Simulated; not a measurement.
## Ge (P6_3/mmc, 4 atoms in the cell): heat capacity C_V against temperature, fitted and tested on a withheld row

This is not the structure that Ge takes at ambient pressure and room temperature (diamond type); it is a model or a phase of other conditions.

System: Ge (P6_3/mmc, 4 atoms in the cell), 4 Ge in the cell. Cell as run: a = 3.791, b = 3.791, c = 6.263 Å, angles 90.0, 90.0, 120.0°, 4 atoms. From the study “Ge (P6_3mc, 4 atoms in the cell): from the cell to its phonons”.

Method: DFT PBEsol, scalar-relativistic, plane waves, PAW; PAW set soft_1. Settings shared by all rows: cutoff 420 eV, 12×12×8 k-mesh, 3×3×2 q-mesh, Methfessel-Paxton occupations, smearing width 0.2 eV, PAW set soft 1. The program's warnings: phonon interpolation lacks quadrupole term and symmetry narrowed by fft grid. These are harmonic frequencies at zero temperature: anharmonic shifts, linewidths and thermal expansion are left out.

Harmonic thermodynamic functions per atom, from the density of states. Interpolated from a 3×3×2 q mesh.

The table, with one value held back:

```csv
temperature (K),heat capacity C_V (J/mol-atom/K)
0,0.00
50,11.80
100,19.71
200,23.42
300,24.24
400,24.54
500,?
600,24.76
700,24.81
800,24.84
900,24.86
1000,24.88
```

**Question.** Fit the rows given and predict the heat capacity C_V at temperature = 500 K.

**Law.** At high temperature the harmonic heat capacity approaches 3R as C_V = 3R (1 − Θ²/20T² + b/T⁴), a parabola in 1/T², with Θ the second-moment Debye temperature. Only rows above 0.85 × 3R are used. In symbols, C_V = c0 + c1 w + c2 w², w = 10⁴/T², with heat capacity C_V in J/mol-atom/K.

**Fit.** Least squares on 8 rows gives c0 = 24.9418, c1 = -6.5206 and c2 = 1.7366.

```csv
temperature (K),w,computed,fit,computed − fit
200,0.25,23.42,23.420,0.000
300,0.11111,24.24,24.239,0.001
400,0.0625,24.54,24.541,-0.001
600,0.027778,24.76,24.762,-0.002
700,0.020408,24.81,24.809,0.001
800,0.015625,24.84,24.840,0.000
900,0.012346,24.86,24.862,-0.002
1000,0.01,24.88,24.877,0.003
```

The intercept, 24.94, stands against 3R = 24.94 J/(mol K). From the linear term, Θ = √(−20 × 10⁴ c1 / c0) = 229 K.

**Prediction.** At temperature = 500 K, w = 0.04, so the law predicts 24.684 J/mol-atom/K. The computed value is 24.69 J/mol-atom/K, within one unit of its last digit of the prediction. The row lies between fitted rows, so this is an interpolation. The miss is of the size of the rounding of the printed values.

Run time: 14 min on 8 threads of Intel Xeon at 2.70GHz, shared host (DFPT phonons, PBEsol, Ge, 4 atoms, k-mesh 12×12×8, cutoff 420 eV, q-mesh 3×3×2).

[Logs are printed without paths, hosts, clocks, repeated set-up lines and the standing remarks that a program may print on its own settings, such as how far it seeks lower states.]

[Hosts, paths, dates, database ids (printed as entryN), source tags and the programs' standing remarks are cut or masked in the printed files.]
